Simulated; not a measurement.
# ZnS (F-43m): ε0 across the axis, mean against strain, fitted and tested on a withheld row

The database entry behind the starting cell differs from later determinations by our own check (about 0.1 % short), so it need not match the best structure at ambient conditions.

System: ZnS (F-43m), 1 S and 1 Zn in the cell. From the study “ZnS (F-43m) under biaxial strain in the (001) plane”.

Method: DFT PBE, scalar-relativistic, plane waves, PAW; PAW set soft_1. Settings shared by all rows: cutoff 420 eV. Only the zone centre was solved, so an instability at another wavevector cannot show here.

Stress is positive in compression; energies are extrapolated to zero smearing, and E0 is that at rest; the axis is the normal of the plane; the edges not held and the atoms are relaxed in each cell.

Computed values, one withheld:

```
strain (%)  ε0 across the axis, mean
        -4                         ?
        -3                     8.883
        -2                     9.013
        -1                     9.167
         0                     9.347
         1                     9.554
         2                     9.792
         3                    10.064
         4                    10.373
```

**Question.** Fit the rows given and predict the ε0 across the axis, mean at strain = -4 %.

**Law.** No simple law fixes how ε0 follows the strain; it is smooth while the state stays the same, so a cubic is fitted. In symbols, ε0 = c0 + c1 x + c2 x² + c3 x³, x in %.

**Fit.** Least squares on 8 rows gives c0 = 9.34639, c1 = 0.19287, c2 = 0.014126 and c3 = 4.5202e-4.

```
strain (%)  computed      fit  computed − fit
        -3     8.883   8.8827          0.0003
        -2     9.013   9.0135         -0.0005
        -1     9.167   9.1672         -0.0002
         0     9.347   9.3464          0.0006
         1     9.554   9.5538          0.0002
         2     9.792   9.7923         -0.0003
         3    10.064  10.0643         -0.0003
         4    10.373  10.3728          0.0002
```

At zero strain ε0 changes by 2.06 % for each percent of strain.

**Prediction.** At strain = -4 % the law predicts 8.7720. The computed value is 8.777, 0.0050 above the prediction (0.1 % of it). The row lies beyond the fitted rows, so this is an extrapolation. The miss is 14 times the rms residual of the fit, 0.0004.

Wall times in the study that this comes from, which may hold more runs than are used here (PBE, ZnS, 2 atoms, cutoff 420 eV), all on 4 threads of Arm Neoverse V1, shared host:

| run | k-mesh | runs | wall time |
| --- | --- | --- | --- |
| cell relaxation | 10×10×10 | 1 | 3.9 s |
| cell relaxation | 12×12×12 | 9 | 5.2 to 13 s each |
| DFPT phonons | 12×12×12 | 9 | 35 s to 2.2 min each |

[Logs are printed without paths, hosts, clocks, repeated set-up lines and the standing remarks that a program may print on its own settings, such as how far it seeks lower states.]

[Hosts, paths, dates, database ids (printed as entryN), source tags and the programs' standing remarks are cut or masked in the printed files.]
